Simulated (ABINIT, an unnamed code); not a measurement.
# Hf (Hafnium): phonons and their coupling to the electrons, part 3 of 6

How strong is the electron-phonon coupling in Hf (Hafnium)?

ABINIT 10.8.3; DFT PBE, scalar-relativistic, plane waves, PseudoDojo norm-conserving pseudopotentials.

So far. Step 4 (Ground state): The cell stands at -0.57 GPa: the relaxation ran with a smoothed and higher cutoff, and the difference is a stress of the finite basis. Step 5 (Linear response at Γ): The acoustic modes at Γ come out as far as 2.5 cm⁻¹ from zero, where they should vanish, a small numerical error. The relaxed cell has a = 3.205, c = 5.074 Å (conventional setting).

## 7. Interpolated phonon bands

anaddb transforms the dynamical matrices to force constants and back along the path; points of the mesh come back as solved, but for the sum rule and, in polar crystals, the LO-TO term at Γ; the rest is interpolation.

anaddb.abi reads:

```
ddb_filepath "all_DDB"
output_file "anaddb.abo"
outdata_prefix "anaddb"
ifcflag 1
ngqpt 4 4 2
nqshft 1
q1shft 0.0 0.0 0.0
asr 1
chneut 0
dipdip 0
dipquad 0
quadquad 0
enunit 0
eivec 0
nph1l 93
qph1l 
    0.0 0.0 0.0 1.0
    0.05 0.0 0.0 1.0
    0.1 0.0 0.0 1.0
    0.15 0.0 0.0 1.0
    0.2 0.0 0.0 1.0
    0.25 0.0 0.0 1.0
    0.3 0.0 0.0 1.0
    0.35 0.0 0.0 1.0
    0.4 0.0 0.0 1.0
    0.45 0.0 0.0 1.0
    0.5 0.0 0.0 1.0
    0.48333333 0.03333333 0.0 1.0
    0.46666667 0.06666667 0.0 1.0
    0.45 0.1 0.0 1.0
    0.43333333 0.13333333 0.0 1.0
    0.41666667 0.16666667 0.0 1.0
    0.4 0.2 0.0 1.0
    0.38333333 0.23333333 0.0 1.0
    0.36666667 0.26666667 0.0 1.0
    0.35 0.3 0.0 1.0
    0.33333333 0.33333333 0.0 1.0
    0.3 0.3 0.0 1.0
    0.26666667 0.26666667 0.0 1.0
    0.23333333 0.23333333 0.0 1.0
    0.2 0.2 0.0 1.0
    0.16666667 0.16666667 0.0 1.0
    0.13333333 0.13333333 0.0 1.0
    0.1 0.1 0.0 1.0
    0.06666667 0.06666667 0.0 1.0
    0.03333333 0.03333333 0.0 1.0
    0.0 0.0 0.0 1.0
    0.0 0.0 0.05 1.0
    0.0 0.0 0.1 1.0
    0.0 0.0 0.15 1.0
    0.0 0.0 0.2 1.0
    0.0 0.0 0.25 1.0
    0.0 0.0 0.3 1.0
    0.0 0.0 0.35 1.0
    0.0 0.0 0.4 1.0
    0.0 0.0 0.45 1.0
    0.0 0.0 0.5 1.0
    0.05 0.0 0.5 1.0
    0.1 0.0 0.5 1.0
    0.15 0.0 0.5 1.0
    0.2 0.0 0.5 1.0
    0.25 0.0 0.5 1.0
    0.3 0.0 0.5 1.0
    0.35 0.0 0.5 1.0
    0.4 0.0 0.5 1.0
    0.45 0.0 0.5 1.0
    0.5 0.0 0.5 1.0
    0.48333333 0.03333333 0.5 1.0
    0.46666667 0.06666667 0.5 1.0
    0.45 0.1 0.5 1.0
    0.43333333 0.13333333 0.5 1.0
    0.41666667 0.16666667 0.5 1.0
    0.4 0.2 0.5 1.0
    0.38333333 0.23333333 0.5 1.0
    0.36666667 0.26666667 0.5 1.0
    0.35 0.3 0.5 1.0
    0.33333333 0.33333333 0.5 1.0
    0.3 0.3 0.5 1.0
    0.26666667 0.26666667 0.5 1.0
    0.23333333 0.23333333 0.5 1.0
    0.2 0.2 0.5 1.0
    0.16666667 0.16666667 0.5 1.0
    0.13333333 0.13333333 0.5 1.0
    0.1 0.1 0.5 1.0
    0.06666667 0.06666667 0.5 1.0
    0.03333333 0.03333333 0.5 1.0
    0.0 0.0 0.5 1.0
    0.5 0.0 0.5 1.0
    0.5 0.0 0.45 1.0
    0.5 0.0 0.4 1.0
    0.5 0.0 0.35 1.0
    0.5 0.0 0.3 1.0
    0.5 0.0 0.25 1.0
    0.5 0.0 0.2 1.0
    0.5 0.0 0.15 1.0
    0.5 0.0 0.1 1.0
    0.5 0.0 0.05 1.0
    0.5 0.0 0.0 1.0
    0.33333333 0.33333333 0.5 1.0
    0.33333333 0.33333333 0.45 1.0
    0.33333333 0.33333333 0.4 1.0
    0.33333333 0.33333333 0.35 1.0
    0.33333333 0.33333333 0.3 1.0
    0.33333333 0.33333333 0.25 1.0
    0.33333333 0.33333333 0.2 1.0
    0.33333333 0.33333333 0.15 1.0
    0.33333333 0.33333333 0.1 1.0
    0.33333333 0.33333333 0.05 1.0
    0.33333333 0.33333333 0.0 1.0
```

mrgddb.in reads:

```
all_DDB
merged
8
dfpt_gammao_DDB
dfpt_qo_DS1_DDB
dfpt_qo_DS2_DDB
dfpt_qo_DS3_DDB
dfpt_qo_DS4_DDB
dfpt_qo_DS5_DDB
dfpt_qo_DS6_DDB
dfpt_qo_DS7_DDB
```

Command:

```bash
$ mrgddb < mrgddb.in > mrgddb.log
$ OMP_NUM_THREADS=1 anaddb anaddb.abi > anaddb.log
```

Numbers of over 12 decimals in the logs are rounded to 6 here.

anaddb.abo, the main output file:

```text
[banners, grids, parts of the stress and lines that vanish by symmetry left out]
-outvars_anaddb: echo values of input variables ----------------------

 Flags :
[...]
Phonon wavevector (reduced coordinates) :  0.00000  0.00000  0.00000
 Phonon energies in Hartree :
[...]
Phonon frequencies in cm-1    :
-  0.000000E+00  0.000000E+00  0.000000E+00  7.787617E+01  7.787617E+01
-  1.024630E+02
[...]
Phonon wavevector (reduced coordinates) :  0.05000  0.00000  0.00000
 Phonon energies in Hartree :
[...]
Phonon frequencies in cm-1    :
-  1.211919E+01  1.250436E+01  2.154330E+01  7.961508E+01  8.131184E+01
-  1.025234E+02
[...]
Phonon wavevector (reduced coordinates) :  0.10000  0.00000  0.00000
 Phonon energies in Hartree :
[...]
Phonon frequencies in cm-1    :
-  2.337719E+01  2.438938E+01  4.252565E+01  8.440808E+01  8.998492E+01
-  1.028242E+02
[...]
Phonon wavevector (reduced coordinates) :  0.15000  0.00000  0.00000
 Phonon energies in Hartree :
[...]
Phonon frequencies in cm-1    :
-  3.314782E+01  3.517462E+01  6.218825E+01  9.118609E+01  1.006858E+02
-  1.036385E+02
[...]
Phonon wavevector (reduced coordinates) :  0.20000  0.00000  0.00000
 Phonon energies in Hartree :
[...]
Phonon frequencies in cm-1    :
-  4.122237E+01  4.461760E+01  7.973779E+01  9.863523E+01  1.051814E+02
-  1.108026E+02
[...]
Phonon wavevector (reduced coordinates) :  0.25000  0.00000  0.00000
 Phonon energies in Hartree :
[...]
Phonon frequencies in cm-1    :
-  4.778022E+01  5.268756E+01  9.459518E+01  1.055572E+02  1.074297E+02
-  1.188383E+02
  Phonon wavevector (reduced coordinates) :  0.30000  0.00000  0.00000
 Phonon energies in Hartree :
[...]
Phonon frequencies in cm-1    :
-  5.314449E+01  5.939588E+01  1.064522E+02  1.101225E+02  1.111298E+02
-  1.242620E+02
  Phonon wavevector (reduced coordinates) :  0.35000  0.00000  0.00000
 Phonon energies in Hartree :
[...]
Phonon frequencies in cm-1    :
-  5.752177E+01  6.466134E+01  1.128913E+02  1.150226E+02  1.151113E+02
-  1.274102E+02
  Phonon wavevector (reduced coordinates) :  0.40000  0.00000  0.00000
 Phonon energies in Hartree :
[...]
Phonon frequencies in cm-1    :
-  6.088950E+01  6.837300E+01  1.153354E+02  1.173490E+02  1.202762E+02
-  1.293999E+02
  Phonon wavevector (reduced coordinates) :  0.45000  0.00000  0.00000
 Phonon energies in Hartree :
[...]
Phonon frequencies in cm-1    :
-  6.305475E+01  7.052841E+01  1.170391E+02  1.184841E+02  1.222248E+02
-  1.310814E+02
  Phonon wavevector (reduced coordinates) :  0.50000  0.00000  0.00000
 Phonon energies in Hartree :
[...]
Phonon frequencies in cm-1    :
-  6.380613E+01  7.122680E+01  1.176536E+02  1.188096E+02  1.225737E+02
-  1.318135E+02
  Phonon wavevector (reduced coordinates) :  0.48333  0.03333  0.00000
 Phonon energies in Hartree :
[...]
Phonon frequencies in cm-1    :
-  6.503022E+01  7.153255E+01  1.174596E+02  1.182309E+02  1.224758E+02
-  1.325270E+02
  Phonon wavevector (reduced coordinates) :  0.46667  0.06667  0.00000
 Phonon energies in Hartree :
[...]
Phonon frequencies in cm-1    :
-  6.846162E+01  7.245250E+01  1.168079E+02  1.168743E+02  1.221835E+02
-  1.343373E+02
  Phonon wavevector (reduced coordinates) :  0.45000  0.10000  0.00000
 Phonon energies in Hartree :
[...]
Phonon frequencies in cm-1    :
-  7.350018E+01  7.399030E+01  1.150383E+02  1.158891E+02  1.217016E+02
-  1.366969E+02
[...]
Phonon wavevector (reduced coordinates) :  0.10000  0.00000  0.50000
 Phonon energies in Hartree :
[...]
Phonon frequencies in cm-1    :
-  6.077735E+01  6.077735E+01  6.308654E+01  6.308654E+01  1.101251E+02
-  1.101251E+02
  Phonon wavevector (reduced coordinates) :  0.15000  0.00000  0.50000
 Phonon energies in Hartree :
[...]
Phonon frequencies in cm-1    :
-  6.659060E+01  6.659060E+01  7.029421E+01  7.029421E+01  1.150675E+02
-  1.150675E+02
  Phonon wavevector (reduced coordinates) :  0.20000  0.00000  0.50000
 Phonon energies in Hartree :
[...]
Phonon frequencies in cm-1    :
-  7.311180E+01  7.311180E+01  7.743494E+01  7.743494E+01  1.211581E+02
-  1.211581E+02
  Phonon wavevector (reduced coordinates) :  0.25000  0.00000  0.50000
 Phonon energies in Hartree :
[...]
Phonon frequencies in cm-1    :
-  7.953994E+01  7.953994E+01  8.372776E+01  8.372776E+01  1.275644E+02
-  1.275644E+02
  Phonon wavevector (reduced coordinates) :  0.30000  0.00000  0.50000
 Phonon energies in Hartree :
[...]
Phonon frequencies in cm-1    :
-  8.530990E+01  8.530990E+01  8.891402E+01  8.891402E+01  1.334921E+02
-  1.334921E+02
  Phonon wavevector (reduced coordinates) :  0.35000  0.00000  0.50000
 Phonon energies in Hartree :
[...]
Phonon frequencies in cm-1    :
-  9.005573E+01  9.005573E+01  9.293732E+01  9.293732E+01  1.383868E+02
-  1.383868E+02
[...]
Phonon wavevector (reduced coordinates) :  0.33333  0.33333  0.05000
 Phonon energies in Hartree :
[...]
Phonon frequencies in cm-1    :
-  9.496910E+01  9.496910E+01  1.085744E+02  1.085744E+02  1.159171E+02
-  1.481271E+02
  Phonon wavevector (reduced coordinates) :  0.33333  0.33333  0.00000
 Phonon energies in Hartree :
[...]
Phonon frequencies in cm-1    :
-  9.760956E+01  9.760956E+01  1.059089E+02  1.059089E+02  1.156703E+02
-  1.482918E+02
-
```

Numbers from this step:

```yaml
lowest_frequency_on_the_path: 0 cm⁻¹
```

Anaddb. Phonon branches along the path, in cm⁻¹:

| point | branch 1 | branch 2 | branch 3 | branch 4 | branch 5 | branch 6 |
| --- | --- | --- | --- | --- | --- | --- |
| Γ | 0 | 0 | 0 | 78 | 78 | 102 |
| halfway | 48 | 53 | 95 | 106 | 107 | 119 |
| M | 64 | 71 | 118 | 119 | 123 | 132 |
| halfway | 79 | 86 | 112 | 113 | 120 | 142 |
| K | 98 | 98 | 106 | 106 | 116 | 148 |
| halfway | 58 | 70 | 90 | 109 | 119 | 119 |
| Γ | 0 | 0 | 0 | 78 | 78 | 102 |
| halfway | 30 | 30 | 67 | 72 | 72 | 109 |
| A | 55 | 55 | 55 | 55 | 106 | 106 |
| halfway | 80 | 80 | 84 | 84 | 128 | 128 |
| L | 96 | 96 | 98 | 98 | 145 | 145 |
| halfway | 70 | 70 | 123 | 123 | 143 | 143 |
| H | 59 | 59 | 134 | 134 | 141 | 141 |
| halfway | 70 | 70 | 102 | 102 | 130 | 130 |
| A | 55 | 55 | 55 | 55 | 106 | 106 |
| jump to L | 96 | 96 | 98 | 98 | 145 | 145 |
| halfway | 75 | 86 | 110 | 113 | 130 | 142 |
| M | 64 | 71 | 118 | 119 | 123 | 132 |
| jump to H | 59 | 59 | 134 | 134 | 141 | 141 |
| halfway | 75 | 75 | 121 | 128 | 128 | 144 |
| K | 98 | 98 | 106 | 106 | 116 | 148 |

The phonon branches as a text plot (rows in cm⁻¹):

```
    145 |          *****                  ****           *    ***
    139 |         *     *               **    ****       *** *
    133 |       **                     *      *** **        * *
    127 |    ***         *            *      *   *  *     ** **
    120 |      *****   ***                  *        *      *  *
    114 |     **  * *** * *          *            *   *   **    *
    108 |   **     *** * **     *****      *           ****     *
    102 |***        * ***  *****  *                *     *
     96 |   *        * * * **           ***                     *
     90 | **       ** * *   *    *     **           *    *
     83 |**        *   * **  *        **   *             **    *
     77 |*  *     *          ***      *     *        *    **
     71 |      ***      *       *    *            ***      ** *
     65 |  *  * **       * *    **  **       *   *   **     **
     59 |    ***          *       ***         ***     **
     53 |    *            *       *                     *
     46 |   *              **
     40 | * *              *     *
     34 |  *
     28 |                   *  **
     22 |**                  *
     15 |*                   *
      9 |*                     *
      3 |                     *
         Γ      M    K        Γ   A       L    H       A|L M|H  K
```

All branches are real along the path.

## 8. Sums over the zone

Sums over the zone need many more wavevectors than were solved, so the interpolation is sampled on a dense mesh.

anaddb.abi reads:

```
ddb_filepath "all_DDB"
output_file "anaddb.abo"
outdata_prefix "anaddb"
ifcflag 1
ngqpt 4 4 2
nqshft 1
q1shft 0.0 0.0 0.0
asr 1
chneut 0
dipdip 0
dipquad 0
quadquad 0
prtdos 2
ng2qpt 16 16 9
dosdeltae 4.5563e-06
ntemper 11
temperinc 100.0
tempermin 0.0
```

Command:

```bash
$ OMP_NUM_THREADS=1 anaddb anaddb.abi > anaddb.log
```

anaddb.abo, the main output file:

```text
[banners, grids, parts of the stress and lines that vanish by symmetry left out]
-outvars_anaddb: echo values of input variables ----------------------

 Flags :
     ifcflag         1
 Miscellaneous information :
         asr         1
      chneut         0
 Interatomic Force Constants Inputs :
      dipdip         0
     dipquad         0
    quadquad         0
      ifcana         0
      ifcout         0
 Description of grid 1 :
        brav         1
       ngqpt         4         4         2
      nqshft         1
      q1shft
                     0.00000000E+00  0.00000000E+00  0.00000000E+00
 Phonon DOS information :
   dosdeltae  4.55630000E-06
    dossmear  4.55633525E-06
 Description of grid 2 (Fourier interp. or BZ sampling):
      ng2qpt        16        16         9
      ngrids         4
      q2shft         0.00000000E+00  0.00000000E+00  0.00000000E+00

================================================================================

 read the DDB information and perform some checks

  ==== Info on the Cryst% object ====
 Real(R)+Recip(G) space primitive vectors, cartesian coordinates (Bohr,Bohr^-1):
 R(1)=  6.0558196  0.0000000  0.0000000  G(1)=  0.1651304  0.0953381  0.0000000
 R(2)= -3.0279098  5.2444936  0.0000000  G(2)=  0.0000000  0.1906762  0.0000000
 R(3)=  0.0000000  0.0000000  9.5876524  G(3)=  0.0000000  0.0000000  0.1043008
 Unit cell volume ucvol=  3.0450103E+02 bohr^3
 Angles (23,13,12)=  9.00000000E+01  9.00000000E+01  1.20000000E+02 degrees
 Time-reversal symmetry is present
 Reduced atomic positions [iatom, xred, symbol]:
    1)    0.3333333  0.6666667  0.2500000  Hf
    2)    0.6666667  0.3333333  0.7500000  Hf

 DDB file with 8 blocks has been read.

================================================================================

 Calculation of the interatomic forces

       Homogeneous q point set in the B.Z.
 Grid q points  :       32
  1)   0.00000000E+00  0.00000000E+00  0.00000000E+00
  2)   2.50000000E-01  0.00000000E+00  0.00000000E+00
  3)   5.00000000E-01  0.00000000E+00  0.00000000E+00
  4)  -2.50000000E-01  0.00000000E+00  0.00000000E+00
  5)   0.00000000E+00  2.50000000E-01  0.00000000E+00
  6)   2.50000000E-01  2.50000000E-01  0.00000000E+00
  7)   5.00000000E-01  2.50000000E-01  0.00000000E+00
  8)  -2.50000000E-01  2.50000000E-01  0.00000000E+00
  9)   0.00000000E+00  5.00000000E-01  0.00000000E+00
 10)   2.50000000E-01  5.00000000E-01  0.00000000E+00
 11)   5.00000000E-01  5.00000000E-01  0.00000000E+00
 12)  -2.50000000E-01  5.00000000E-01  0.00000000E+00
 13)   0.00000000E+00 -2.50000000E-01  0.00000000E+00
 14)   2.50000000E-01 -2.50000000E-01  0.00000000E+00
[...]
26)   2.50000000E-01  5.00000000E-01  5.00000000E-01
 27)   5.00000000E-01  5.00000000E-01  5.00000000E-01
 28)  -2.50000000E-01  5.00000000E-01  5.00000000E-01
 29)   0.00000000E+00 -2.50000000E-01  5.00000000E-01
 30)   2.50000000E-01 -2.50000000E-01  5.00000000E-01
 31)   5.00000000E-01 -2.50000000E-01  5.00000000E-01
 32)  -2.50000000E-01 -2.50000000E-01  5.00000000E-01

 The interatomic forces have been obtained

================================================================================

 Calculation of phonon density of states

 Average speed of sound partial sums:     0.1109050040E-02 (at units)
-                                   =           2.4263 [km/s]

 Debye frequency from partial sums:     0.6425474582E-03 (Ha)
-                                 =     0.4227759179E+01 (THz)
-Debye temperature from partial sums:     0.2029004395E+03 (K)

 Average speed of sound:     0.1087323949E-02 (at units)
-                      =           2.3787 [km/s]

 Debye frequency from DOS:     0.6299600689E-03 (Ha)
-                        =     0.4144938136E+01 (THz)
-Debye temperature from DOS:     0.1989256564E+03 (K)

-
```

Numbers from this step:

```
share of modes beyond 3i cm⁻¹ on the dense interpolated mesh : 0
zero-point energy per atom                                   : 18.6 meV
heat capacity at 300 K                                       : 24.44 J/(mol atoms K)
vibrational entropy at 300 K                                 : 44.65 J/(mol atoms K)
```

The phonon density of states has structure finer than the step of the table below, so its rows give means over 5 cm⁻¹, whole bins alone (the curve runs from -30 to 175 cm⁻¹). Peaks (cm⁻¹: height): 69.0: 0.105, 104.0: 0.0870, 122.0: 0.102, 141.0: 0.0925.

Tetrahedra. The phonon density of states by wavenumber; means over each step:

wavenumber (cm⁻¹), phonon density of states (1/cm⁻¹/cell) and a bar:
```
        0      0.000 
        5      0.000 
       10      0.000 
       15      0.001 
       20      0.001 
       25      0.002 #
       30      0.004 #
       35      0.005 ##
       40      0.008 ##
       45      0.010 ###
       50      0.015 #####
       55      0.020 #######
       60      0.031 ##########
       65      0.065 ######################
       70      0.091 ##############################
       75      0.065 ######################
       80      0.056 ###################
       85      0.052 #################
       90      0.048 ################
       95      0.041 #############
      100      0.058 ###################
      105      0.082 ###########################
      110      0.077 ##########################
      115      0.078 ##########################
      120      0.084 ############################
      125      0.078 ##########################
      130      0.065 #####################
      135      0.064 #####################
      140      0.073 ########################
      145      0.023 ########
      150      0.000 
      155      0.000
```

Harmonic thermodynamic functions per atom, summed over the density of states scaled to three modes an atom; melting is ignored. Thermodynamic functions:

| T (K) | F_vib (meV/atom) | S (J/mol-atom/K) | C_V (J/mol-atom/K) |
| --- | --- | --- | --- |
| 0 | 18.6 | 0 | 0 |
| 50 | 17.51 | 7.021 | 13.24 |
| 100 | 10.59 | 19.16 | 20.89 |
| 200 | -18.16 | 34.85 | 23.82 |
| 300 | -59.68 | 44.65 | 24.44 |
| 400 | -109.8 | 51.71 | 24.66 |
| 500 | -166.3 | 57.23 | 24.76 |
| 600 | -228.1 | 61.75 | 24.82 |
| 700 | -294.1 | 65.58 | 24.85 |
| 800 | -363.8 | 68.89 | 24.87 |
| 900 | -436.8 | 71.83 | 24.89 |
| 1000 | -512.6 | 74.45 | 24.9 |

At 300 K the heat capacity has reached 98 % of the Dulong-Petit value.

## 9. Levels on a dense mesh

The coupling is a sum over pairs of states at the Fermi level and needs a much denser mesh than the density does.

nscf.abi reads:

```
# bands on a dense mesh
iscf -2
getden_filepath "gso_DEN"
tolwfr 1.0d-16
nbdbuf 2
prtwf 1

# basis, mesh and filling
ecut 25.0
ngkpt 24 24 12
nshiftk 1
shiftk 0.0 0.0 0.0
istwfk *1
occopt 7
tsmear 0.01
nband 19
nstep 100
diemac 1000000.0
prtebands 0
prtgsr 0

# cell and atoms
acell 6.055819607 6.055819607 9.587652379
rprim 
    1.0 0.0 0.0
    -0.5 0.8660254038 0.0
    0.0 0.0 1.0
ntypat 1
znucl 72
natom 2
typat 1 1
xred 
    1/3 2/3 0.25
    2/3 1/3 0.75
pp_dirpath "./pseudo"
pseudos "Hf.upf"
```

Command:

```bash
$ OMP_NUM_THREADS=1 mpirun -n 16 abinit nscf.abi > nscf.log
```

nscf.abo, the main output file:

```text
[banners, grids, parts of the stress and lines that vanish by symmetry left out]
- input  file    -> nscf.abi
- output file    -> nscf.abo
- root for input  files -> nscfi
[...]
Symmetries : space group P6_3/m m c (#194); Bravais hP (primitive hexag.)
[...]
mpw =        1846          nfft =       40500          nkpt =         427
[...]
== DATASET  1 ==================================================================
[...]
cutoff_energies: {ecut:  25.0, pawecutdg:  -1.0, }
[...]
-outvars: echo values of variables after computation
            acell      6.0558196070E+00  6.0558196070E+00  9.5876523790E+00 Bohr
================================================================================
```

(Continued in part 4 of 6.)

[Host names and launcher messages were left out of these logs when they were recorded.]

[Logs are printed without paths, hosts, clocks, repeated set-up lines and the standing remarks that a program may print on its own settings, such as how far it seeks lower states.]

[Hosts, paths, dates, database ids (printed as entryN), source tags and the programs' standing remarks are cut or masked in the printed files.]
